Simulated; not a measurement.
# KI (Fm-3m): heat capacity C_V against temperature, fitted and tested on a withheld row

System: KI (Fm-3m), 1 K and 1 I in the cell. Cell as run: a = 5.079, b = 5.079, c = 5.079 Å, angles 60.0, 60.0, 60.0°, 2 atoms. From the study “KI (Fm-3m): from the cell to its phonons”.

Method: DFT PBE, scalar-relativistic, plane waves, PAW; PAW set soft_1. Settings shared by all rows: cutoff 420 eV, 8×8×8 k-mesh, 4×4×4 q-mesh, fixed occupations, PAW set soft 1. Without the field, the optical modes at Γ form one degenerate level at 88 cm⁻¹. With the macroscopic field of the longitudinal modes the top of the zone-centre spectrum lies at 127 cm⁻¹, against 88 cm⁻¹ without it. Spin-orbit coupling is left out, which can matter for the heavy elements here. These are harmonic frequencies at zero temperature: anharmonic shifts, linewidths and thermal expansion are left out.

Harmonic thermodynamic functions per atom, from the density of states. Interpolated from a 4×4×4 q mesh.

Computed values, one withheld:

| temperature (K) | heat capacity C_V (J/mol-atom/K) |
| --- | --- |
| 0 | 0.00 |
| 50 | 17.98 |
| 100 | 22.78 |
| 200 | 24.37 |
| 300 | ? |
| 400 | 24.80 |
| 500 | 24.85 |
| 600 | 24.88 |
| 700 | 24.89 |
| 800 | 24.90 |
| 900 | 24.91 |
| 1000 | 24.92 |

Q: Choose a law, fit it, and give the withheld heat capacity C_V (temperature = 300 K).

**Law.** At high temperature the harmonic heat capacity approaches 3R as C_V = 3R (1 − Θ²/20T² + b/T⁴), a parabola in 1/T², with Θ the second-moment Debye temperature. Only rows above 0.85 × 3R are used. In symbols, C_V = c0 + c1 w + c2 w², w = 10⁴/T², with heat capacity C_V in J/mol-atom/K.

**Fit.** Least squares on 9 rows gives c0 = 24.9407, c1 = -2.3169 and c2 = 0.1562.

| temperature (K) | w | computed | fit | computed − fit |
| --- | --- | --- | --- | --- |
| 100 | 1 | 22.78 | 22.780 | 0.000 |
| 200 | 0.25 | 24.37 | 24.371 | -0.001 |
| 400 | 0.0625 | 24.80 | 24.797 | 0.003 |
| 500 | 0.04 | 24.85 | 24.848 | 0.002 |
| 600 | 0.027778 | 24.88 | 24.876 | 0.004 |
| 700 | 0.020408 | 24.89 | 24.893 | -0.003 |
| 800 | 0.015625 | 24.90 | 24.905 | -0.005 |
| 900 | 0.012346 | 24.91 | 24.912 | -0.002 |
| 1000 | 0.01 | 24.92 | 24.918 | 0.002 |

The intercept, 24.94, stands against 3R = 24.94 J/(mol K). From the linear term, Θ = √(−20 × 10⁴ c1 / c0) = 136 K.

**Prediction.** At temperature = 300 K, w = 0.11111, so the law predicts 24.685 J/mol-atom/K. The computed value is 24.68 J/mol-atom/K, within one unit of its last digit of the prediction. The row lies between fitted rows, so this is an interpolation. The miss is of the size of the rounding of the printed values.

Cost of the run (DFPT phonons, PBE, KI, 2 atoms, k-mesh 8×8×8, cutoff 420 eV, q-mesh 4×4×4): 10 min of wall time on 4 threads of Intel Xeon at 2.50GHz (Skylake/Cascade Lake), shared host.

[Hosts, paths, dates, database ids (printed as entryN), source tags and the programs' standing remarks are cut or masked in the printed files.]
